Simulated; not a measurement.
# Preparing Al2O3 (R-3c) as a host crystal, part 2 of 3

Aim: the runs on the perfect crystal Al2O3 (R-3c) that a defect calculation needs first.

Plane-wave PAW DFT, r2SCAN; relaxation of the host's cell and atoms (the session's first sound run).

So far: The starting structure; Host cell relaxation; Primitive cell on a dense mesh.

## 4. Self-consistent run

This step: plane-wave PAW DFT, r2SCAN; single point of the defect-free supercell, a test of its k-points.

System of this step: Al2O3 (R-3c). The cell holds 80 atoms: 32 Al and 48 O. Cell: a = 10.259 Å, b = 10.259 Å, c = 10.259 Å, α = 55.3°, β = 55.3°, γ = 55.3°.

pristine.sampling/input.yaml

```yaml
crystal:
  lattice:
    - [4.7587332431, 2.7474559189, 8.663191407]
    - [-4.7587332431, 2.7474559189, 8.663191407]
    - [0.0, -5.4949118378, 8.663191407]
  atoms:
    - { symbol: Al, position: [0.3240443988, 0.3240443988, 0.3240443988] }
    - { symbol: Al, position: [0.4259556012, 0.4259556012, 0.4259556012] }
    - { symbol: Al, position: [0.0740443988, 0.0740443988, 0.0740443988] }
    - { symbol: Al, position: [0.1759556012, 0.1759556012, 0.1759556012] }
    - { symbol: O, position: [0.2218169582, 0.0281830418, 0.375] }
    - { symbol: O, position: [0.4718169582, 0.125, 0.2781830418] }
    - { symbol: O, position: [0.0281830418, 0.375, 0.2218169582] }
    - { symbol: O, position: [0.375, 0.2218169582, 0.0281830418] }
    - { symbol: O, position: [0.125, 0.2781830418, 0.4718169582] }
    - { symbol: O, position: [0.2781830418, 0.4718169582, 0.125] }
    - { symbol: Al, position: [0.3240443988, 0.3240443988, 0.8240443988] }
    - { symbol: Al, position: [0.4259556012, 0.4259556012, 0.9259556012] }
    - { symbol: Al, position: [0.0740443988, 0.0740443988, 0.5740443988] }
    - { symbol: Al, position: [0.1759556012, 0.1759556012, 0.6759556012] }
    - { symbol: O, position: [0.2218169582, 0.0281830418, 0.875] }
    - { symbol: O, position: [0.4718169582, 0.125, 0.7781830418] }
    - { symbol: O, position: [0.0281830418, 0.375, 0.7218169582] }
    - { symbol: O, position: [0.375, 0.2218169582, 0.5281830418] }
    - { symbol: O, position: [0.125, 0.2781830418, 0.9718169582] }
    - { symbol: O, position: [0.2781830418, 0.4718169582, 0.625] }
    - { symbol: Al, position: [0.3240443988, 0.8240443988, 0.3240443988] }
    - { symbol: Al, position: [0.4259556012, 0.9259556012, 0.4259556012] }
    - { symbol: Al, position: [0.0740443988, 0.5740443988, 0.0740443988] }
    - { symbol: Al, position: [0.1759556012, 0.6759556012, 0.1759556012] }
    - { symbol: O, position: [0.2218169582, 0.5281830418, 0.375] }
    - { symbol: O, position: [0.4718169582, 0.625, 0.2781830418] }
    - { symbol: O, position: [0.0281830418, 0.875, 0.2218169582] }
    - { symbol: O, position: [0.375, 0.7218169582, 0.0281830418] }
    - { symbol: O, position: [0.125, 0.7781830418, 0.4718169582] }
    - { symbol: O, position: [0.2781830418, 0.9718169582, 0.125] }
    - { symbol: Al, position: [0.3240443988, 0.8240443988, 0.8240443988] }
    - { symbol: Al, position: [0.4259556012, 0.9259556012, 0.9259556012] }
    - { symbol: Al, position: [0.0740443988, 0.5740443988, 0.5740443988] }
    - { symbol: Al, position: [0.1759556012, 0.6759556012, 0.6759556012] }
    - { symbol: O, position: [0.2218169582, 0.5281830418, 0.875] }
    - { symbol: O, position: [0.4718169582, 0.625, 0.7781830418] }
    - { symbol: O, position: [0.0281830418, 0.875, 0.7218169582] }
    - { symbol: O, position: [0.375, 0.7218169582, 0.5281830418] }
    - { symbol: O, position: [0.125, 0.7781830418, 0.9718169582] }
    - { symbol: O, position: [0.2781830418, 0.9718169582, 0.625] }
    - { symbol: Al, position: [0.8240443988, 0.3240443988, 0.3240443988] }
    - { symbol: Al, position: [0.9259556012, 0.4259556012, 0.4259556012] }
    - { symbol: Al, position: [0.5740443988, 0.0740443988, 0.0740443988] }
    - { symbol: Al, position: [0.6759556012, 0.1759556012, 0.1759556012] }
    - { symbol: O, position: [0.7218169582, 0.0281830418, 0.375] }
    - { symbol: O, position: [0.9718169582, 0.125, 0.2781830418] }
    - { symbol: O, position: [0.5281830418, 0.375, 0.2218169582] }
    - { symbol: O, position: [0.875, 0.2218169582, 0.0281830418] }
    - { symbol: O, position: [0.625, 0.2781830418, 0.4718169582] }
    - { symbol: O, position: [0.7781830418, 0.4718169582, 0.125] }
    - { symbol: Al, position: [0.8240443988, 0.3240443988, 0.8240443988] }
    - { symbol: Al, position: [0.9259556012, 0.4259556012, 0.9259556012] }
    - { symbol: Al, position: [0.5740443988, 0.0740443988, 0.5740443988] }
    - { symbol: Al, position: [0.6759556012, 0.1759556012, 0.6759556012] }
    - { symbol: O, position: [0.7218169582, 0.0281830418, 0.875] }
    - { symbol: O, position: [0.9718169582, 0.125, 0.7781830418] }
    - { symbol: O, position: [0.5281830418, 0.375, 0.7218169582] }
    - { symbol: O, position: [0.875, 0.2218169582, 0.5281830418] }
    - { symbol: O, position: [0.625, 0.2781830418, 0.9718169582] }
    - { symbol: O, position: [0.7781830418, 0.4718169582, 0.625] }
    - { symbol: Al, position: [0.8240443988, 0.8240443988, 0.3240443988] }
    - { symbol: Al, position: [0.9259556012, 0.9259556012, 0.4259556012] }
    - { symbol: Al, position: [0.5740443988, 0.5740443988, 0.0740443988] }
    - { symbol: Al, position: [0.6759556012, 0.6759556012, 0.1759556012] }
    - { symbol: O, position: [0.7218169582, 0.5281830418, 0.375] }
    - { symbol: O, position: [0.9718169582, 0.625, 0.2781830418] }
    - { symbol: O, position: [0.5281830418, 0.875, 0.2218169582] }
    - { symbol: O, position: [0.875, 0.7218169582, 0.0281830418] }
    - { symbol: O, position: [0.625, 0.7781830418, 0.4718169582] }
    - { symbol: O, position: [0.7781830418, 0.9718169582, 0.125] }
    - { symbol: Al, position: [0.8240443988, 0.8240443988, 0.8240443988] }
    - { symbol: Al, position: [0.9259556012, 0.9259556012, 0.9259556012] }
    - { symbol: Al, position: [0.5740443988, 0.5740443988, 0.5740443988] }
    - { symbol: Al, position: [0.6759556012, 0.6759556012, 0.6759556012] }
    - { symbol: O, position: [0.7218169582, 0.5281830418, 0.875] }
    - { symbol: O, position: [0.9718169582, 0.625, 0.7781830418] }
    - { symbol: O, position: [0.5281830418, 0.875, 0.7218169582] }
    - { symbol: O, position: [0.875, 0.7218169582, 0.5281830418] }
    - { symbol: O, position: [0.625, 0.7781830418, 0.9718169582] }
    - { symbol: O, position: [0.7781830418, 0.9718169582, 0.625] }
basis:
  ecutwfc: 500
  xc_grid: 2
hamiltonian:
  xc: r2scan
kpoints:
  mp_grid: { grid: [1, 1, 1] }
scf:
  occupations: { method: fermi_dirac, width: 0.01 }
  max_iter: 80
```

Started as:

```console
> dft run input.yaml --threads 4 --pin off --max-ram 7536MiB --backend cpu --events-out ev --progress --plain --runs-dir out
```

Numbers of over 12 decimals in the logs are rounded to 6 here.

Log:

```text
[...]
Crystal: 80 atoms, lattice volume = 679.597 Å³
Basis set: ecut = 500 eV, 17281 PW (Γ), exchange–correlation on 150×150×150 points (8 copies of the dense FFT grid, shifted against one another)
Bands: 272, of which v1, the nominal top of the filled ones, is band 192 counted from 1 (191 counted from 0)
Symmetry: 96 space group operations
[...]
k-points: 1
[...]
SCF iter   1: F=—  HF=-44720.458169 eV  |F-HF|=—  |Δ(HF+E_count)|=         —  Δρ=8.47e-3  dr2=4.65e-1  dr2_τ=5.09e0  ethr=1.77e-3  ⟨swp⟩=6.0  Hψ=1227  notcnv=0  defer=46
[...]
SCF iter   7: F=-44724.630501 eV  HF=-44724.630502 eV  |F-HF|=8.64e-8  |Δ(HF+E_count)|=   3.58e-6  Δρ=4.64e-6  dr2=1.64e-7  dr2_τ=3.38e-9  ethr=1.77e-10  ⟨swp⟩=2.0  Hψ=608  notcnv=0
SCF 1 converged in 7 iterations: F = -44724.630501 eV  dr2 = 1.64e-7
[...]
SCF converged after 7 iterations
Free energy (F): -44724.630501 eV
[...]
Internal energy: -44724.630501 eV  (E = F + TS)
E sigma→0 (E₀):  -44724.630501 eV
Fermi energy:    10.922467 eV
[...]
```

It took 4.7 s on 4 threads of AMD EPYC 7R13 (Zen 3), shared host; peak memory 1.2 GiB.

This step gave:

```
energy over dense mesh : 0.004787 eV/atom
```

## 5. Defect free supercell relaxed from its symmetric sites

This cell, the one that will hold the defects, is built from the relaxed host. Its coarser k-points can move the atoms a little, so it is relaxed from the symmetric sites, as the reference for the test of stability.

This step: plane-wave PAW DFT, r2SCAN; relaxation of the defect-free supercell from its symmetric sites.

pristine.symmetric/input.yaml, as its differences from pristine.sampling/input.yaml of step 4:

```diff
@@ -96 +96,12 @@
   max_iter: 80
+output:
+  forces: true
+relax:
+  f_tol: 0.01
+  max_steps: 60
+  escape_saddle: false
+checkpoint:
+  write: "../pristine.symmetric.run"
+  compress: false
+  write_wavefunctions: false
+  write_every: 100000
```

Log:

```text
[...]
Crystal: 80 atoms, lattice volume = 679.597 Å³
Basis set: ecut = 500 eV, 17281 PW (Γ), exchange–correlation on 150×150×150 points (8 copies of the dense FFT grid, shifted against one another)
Bands: 272, of which v1, the nominal top of the filled ones, is band 192 counted from 1 (191 counted from 0)
Symmetry: 96 space group operations
[...]
k-points: 1
[...]
SCF iter   1: F=—  HF=-44720.458162 eV  |F-HF|=—  |Δ(HF+E_count)|=         —  Δρ=8.47e-3  dr2=4.65e-1  dr2_τ=5.09e0  ethr=1.77e-3  ⟨swp⟩=6.0  Hψ=1227  notcnv=0  defer=46
[...]
SCF iter   7: F=-44724.630501 eV  HF=-44724.630502 eV  |F-HF|=8.84e-8  |Δ(HF+E_count)|=   3.57e-6  Δρ=4.66e-6  dr2=1.67e-7  dr2_τ=3.27e-9  ethr=6.51e-10  ⟨swp⟩=4.0  Hψ=752  notcnv=0
SCF 1 converged in 7 iterations: F = -44724.630501 eV  dr2 = 1.67e-7
[...]
relax step   1: F+E_penalty+E_count = -44724.63050146 eV  Δ(F+E_penalty+E_count) = +0.000e0 eV  max|allowed force component| = 2.866e-2 eV/Å  Δτ_max = 0.0000 Å  (7 SCF iters, dr2 threshold 2.50e-6 eV, accepted)
[...]
relax step   2: F+E_penalty+E_count = -44724.63106925 eV  Δ(F+E_penalty+E_count) = -5.678e-4 eV  max|allowed force component| = 1.453e-2 eV/Å  Δτ_max = 0.0007 Å  (4 SCF iters, accepted)
SCF iter   1: F=—  HF=-44724.630977 eV  |F-HF|=—  |Δ(HF+E_count)|=         —  Δρ=6.74e-5  dr2=4.21e-5  dr2_τ=2.63e-4  ethr=6.42e-8  ⟨swp⟩=2.0  Hψ=460  notcnv=0  defer=26
[...]
SCF iter   4: F=-44724.631266 eV  HF=-44724.631266 eV  |F-HF|=9.10e-9  |Δ(HF+E_count)|=   3.67e-9  Δρ=4.04e-6  dr2=5.11e-8  dr2_τ=4.41e-9  ethr=2.60e-11  ⟨swp⟩=4.0  Hψ=621  notcnv=0
SCF 3 converged in 4 iterations: F = -44724.631266 eV  dr2 = 5.11e-8
relax step   3: F+E_penalty+E_count = -44724.63126632 eV  Δ(F+E_penalty+E_count) = -1.971e-4 eV  max|allowed force component| = 9.593e-3 eV/Å  Δτ_max = 0.0003 Å  (4 SCF iters, accepted)
[...]
SCF iter   2: F=-44724.631266 eV  HF=-44724.631266 eV  |F-HF|=2.51e-9  |Δ(HF+E_count)|=   9.92e-9  Δρ=2.17e-6  dr2=1.63e-8  dr2_τ=1.30e-9  ethr=1.33e-11  ⟨swp⟩=3.0  Hψ=484  notcnv=0
SCF 4 converged in 2 iterations: F = -44724.631266 eV  dr2 = 1.63e-8
SCF converged after 2 iterations
Free energy (F): -44724.631266 eV
[...]
Internal energy: -44724.631266 eV  (E = F + TS)
E sigma→0 (E₀):  -44724.631266 eV
Fermi energy:    10.924745 eV
[...]
--- Forces (eV/Å), atoms counted from 1 ---
  atom   1  Al    -0.00000000    -0.00000000    -0.00959723
  atom   2  Al    -0.00000000     0.00000000     0.00959723
  atom   3  Al     0.00000000    -0.00000000    -0.00959723
  atom   4  Al     0.00000000     0.00000000     0.00959723
  atom   5  O     -0.00299016     0.00000000    -0.00000000
  atom   6  O     -0.00149508    -0.00258955     0.00000000
  atom   7  O      0.00149508     0.00258955    -0.00000000
  atom   8  O      0.00149508    -0.00258955     0.00000000
  atom   9  O     -0.00149508     0.00258955    -0.00000000
  atom  10  O      0.00299016    -0.00000000     0.00000000
  atom  11  Al    -0.00000000    -0.00000000    -0.00959723
  atom  12  Al    -0.00000000     0.00000000     0.00959723
  atom  13  Al     0.00000000    -0.00000000    -0.00959723
  atom  14  Al     0.00000000     0.00000000     0.00959723
  atom  15  O     -0.00299016    -0.00000000    -0.00000000
  atom  16  O     -0.00149508    -0.00258955     0.00000000
  atom  17  O      0.00149508     0.00258955    -0.00000000
  atom  18  O      0.00149508    -0.00258955     0.00000000
  atom  19  O     -0.00149508     0.00258955    -0.00000000
  atom  20  O      0.00299016     0.00000000     0.00000000
  atom  21  Al    -0.00000000    -0.00000000    -0.00959723
  atom  22  Al    -0.00000000     0.00000000     0.00959723
  atom  23  Al     0.00000000    -0.00000000    -0.00959723
  atom  24  Al     0.00000000     0.00000000     0.00959723
  atom  25  O     -0.00299016     0.00000000    -0.00000000
  atom  26  O     -0.00149508    -0.00258955     0.00000000
  atom  27  O      0.00149508     0.00258955    -0.00000000
  atom  28  O      0.00149508    -0.00258955     0.00000000
  atom  29  O     -0.00149508     0.00258955    -0.00000000
  atom  30  O      0.00299016     0.00000000     0.00000000
  atom  31  Al    -0.00000000    -0.00000000    -0.00959723
  atom  32  Al    -0.00000000     0.00000000     0.00959723
  atom  33  Al     0.00000000    -0.00000000    -0.00959723
  atom  34  Al     0.00000000     0.00000000     0.00959723
  atom  35  O     -0.00299016    -0.00000000    -0.00000000
  atom  36  O     -0.00149508    -0.00258955     0.00000000
  atom  37  O      0.00149508     0.00258955    -0.00000000
  atom  38  O      0.00149508    -0.00258955     0.00000000
  atom  39  O     -0.00149508     0.00258955    -0.00000000
  atom  40  O      0.00299016    -0.00000000     0.00000000
[...]
atom  69  O     -0.00149508     0.00258955    -0.00000000
  atom  70  O      0.00299016    -0.00000000     0.00000000
  atom  71  Al    -0.00000000    -0.00000000    -0.00959723
  atom  72  Al    -0.00000000     0.00000000     0.00959723
  atom  73  Al     0.00000000    -0.00000000    -0.00959723
  atom  74  Al     0.00000000     0.00000000     0.00959723
  atom  75  O     -0.00299016     0.00000000    -0.00000000
  atom  76  O     -0.00149508    -0.00258955     0.00000000
  atom  77  O      0.00149508     0.00258955    -0.00000000
  atom  78  O      0.00149508    -0.00258955     0.00000000
  atom  79  O     -0.00149508     0.00258955    -0.00000000
  atom  80  O      0.00299016    -0.00000000     0.00000000
  max |Σ_I F_I| component: 7.81e-17 eV/Å
--- Relaxed structure (3 steps of the walk, 3 accepted, 0 SCFs on fresh bases) ---
  F+E_penalty+E_count = -44724.63126632 eV   max|allowed force component| = 9.593e-3 eV/Å
  atoms:
    - { symbol: Al, position: [0.324049, 0.324049, 0.324049] }
    - { symbol: Al, position: [0.425951, 0.425951, 0.425951] }
    - { symbol: Al, position: [0.074049, 0.074049, 0.074049] }
    - { symbol: Al, position: [0.175951, 0.175951, 0.175951] }
    - { symbol: O, position: [0.221705, 0.028295, 0.375] }
    - { symbol: O, position: [0.471705, 0.125000, 0.278295] }
    - { symbol: O, position: [0.028295, 0.375, 0.221705] }
    - { symbol: O, position: [0.375, 0.221705, 0.028295] }
    - { symbol: O, position: [0.125000, 0.278295, 0.471705] }
    - { symbol: O, position: [0.278295, 0.471705, 0.125000] }
    - { symbol: Al, position: [0.324049, 0.324049, 0.824049] }
    - { symbol: Al, position: [0.425951, 0.425951, 0.925951] }
    - { symbol: Al, position: [0.074049, 0.074049, 0.574049] }
    - { symbol: Al, position: [0.175951, 0.175951, 0.675951] }
    - { symbol: O, position: [0.221705, 0.028295, 0.875] }
    - { symbol: O, position: [0.471705, 0.125, 0.778295] }
    - { symbol: O, position: [0.028295, 0.375000, 0.721705] }
    - { symbol: O, position: [0.375, 0.221705, 0.528295] }
    - { symbol: O, position: [0.125000, 0.278295, 0.971705] }
    - { symbol: O, position: [0.278295, 0.471705, 0.625000] }
    - { symbol: Al, position: [0.324049, 0.824049, 0.324049] }
    - { symbol: Al, position: [0.425951, 0.925951, 0.425951] }
    - { symbol: Al, position: [0.074049, 0.574049, 0.074049] }
    - { symbol: Al, position: [0.175951, 0.675951, 0.175951] }
    - { symbol: O, position: [0.221705, 0.528295, 0.375] }
    - { symbol: O, position: [0.471705, 0.625, 0.278295] }
    - { symbol: O, position: [0.028295, 0.875000, 0.221705] }
    - { symbol: O, position: [0.375, 0.721705, 0.028295] }
    - { symbol: O, position: [0.125000, 0.778295, 0.471705] }
    - { symbol: O, position: [0.278295, 0.971705, 0.125000] }
    - { symbol: Al, position: [0.324049, 0.824049, 0.824049] }
    - { symbol: Al, position: [0.425951, 0.925951, 0.925951] }
    - { symbol: Al, position: [0.074049, 0.574049, 0.574049] }
    - { symbol: Al, position: [0.175951, 0.675951, 0.675951] }
    - { symbol: O, position: [0.221705, 0.528295, 0.875] }
    - { symbol: O, position: [0.471705, 0.625000, 0.778295] }
    - { symbol: O, position: [0.028295, 0.875000, 0.721705] }
    - { symbol: O, position: [0.375, 0.721705, 0.528295] }
    - { symbol: O, position: [0.125000, 0.778295, 0.971705] }
    - { symbol: O, position: [0.278295, 0.971705, 0.625000] }
    - { symbol: Al, position: [0.824049, 0.324049, 0.324049] }
    - { symbol: Al, position: [0.925951, 0.425951, 0.425951] }
    - { symbol: Al, position: [0.574049, 0.074049, 0.074049] }
    - { symbol: Al, position: [0.675951, 0.175951, 0.175951] }
    - { symbol: O, position: [0.721705, 0.028295, 0.375000] }
    - { symbol: O, position: [0.971705, 0.125000, 0.278295] }
    - { symbol: O, position: [0.528295, 0.375000, 0.221705] }
    - { symbol: O, position: [0.875000, 0.221705, 0.028295] }
    - { symbol: O, position: [0.625000, 0.278295, 0.471705] }
    - { symbol: O, position: [0.778295, 0.471705, 0.125000] }
    - { symbol: Al, position: [0.824049, 0.324049, 0.824049] }
    - { symbol: Al, position: [0.925951, 0.425951, 0.925951] }
    - { symbol: Al, position: [0.574049, 0.074049, 0.574049] }
    - { symbol: Al, position: [0.675951, 0.175951, 0.675951] }
    - { symbol: O, position: [0.721705, 0.028295, 0.875] }
    - { symbol: O, position: [0.971705, 0.125000, 0.778295] }
    - { symbol: O, position: [0.528295, 0.375000, 0.721705] }
    - { symbol: O, position: [0.875, 0.221705, 0.528295] }
    - { symbol: O, position: [0.625000, 0.278295, 0.971705] }
    - { symbol: O, position: [0.778295, 0.471705, 0.625000] }
    - { symbol: Al, position: [0.824049, 0.824049, 0.324049] }
    - { symbol: Al, position: [0.925951, 0.925951, 0.425951] }
    - { symbol: Al, position: [0.574049, 0.574049, 0.074049] }
    - { symbol: Al, position: [0.675951, 0.675951, 0.175951] }
    - { symbol: O, position: [0.721705, 0.528295, 0.375] }
    - { symbol: O, position: [0.971705, 0.625000, 0.278295] }
    - { symbol: O, position: [0.528295, 0.875000, 0.221705] }
    - { symbol: O, position: [0.875, 0.721705, 0.028295] }
    - { symbol: O, position: [0.625000, 0.778295, 0.471705] }
    - { symbol: O, position: [0.778295, 0.971705, 0.125000] }
    - { symbol: Al, position: [0.824049, 0.824049, 0.824049] }
    - { symbol: Al, position: [0.925951, 0.925951, 0.925951] }
    - { symbol: Al, position: [0.574049, 0.574049, 0.574049] }
    - { symbol: Al, position: [0.675951, 0.675951, 0.675951] }
    - { symbol: O, position: [0.721705, 0.528295, 0.875] }
    - { symbol: O, position: [0.971705, 0.625000, 0.778295] }
    - { symbol: O, position: [0.528295, 0.875000, 0.721705] }
    - { symbol: O, position: [0.875000, 0.721705, 0.528295] }
    - { symbol: O, position: [0.625000, 0.778295, 0.971705] }
    - { symbol: O, position: [0.778295, 0.971705, 0.625000] }
```

Elapsed: 12 s, on 4 threads; peak memory 1.2 GiB; 44 s of CPU time.

Hardly anything moved in the relaxation; the energy changed by under 0.2 meV an atom.

(Continued in part 3 of 3.)

[Logs are printed without paths, hosts, clocks, repeated set-up lines and the standing remarks that a program may print on its own settings, such as how far it seeks lower states.]

[Hosts, paths, dates, database ids (printed as entryN), source tags and the programs' standing remarks are cut or masked in the printed files.]

[Runs of the host that timed out are not shown.]

[For some hosts the program warned that the k-mesh of the response run may be too coarse for force constants and the static dielectric constant; such warnings are not always shown.]
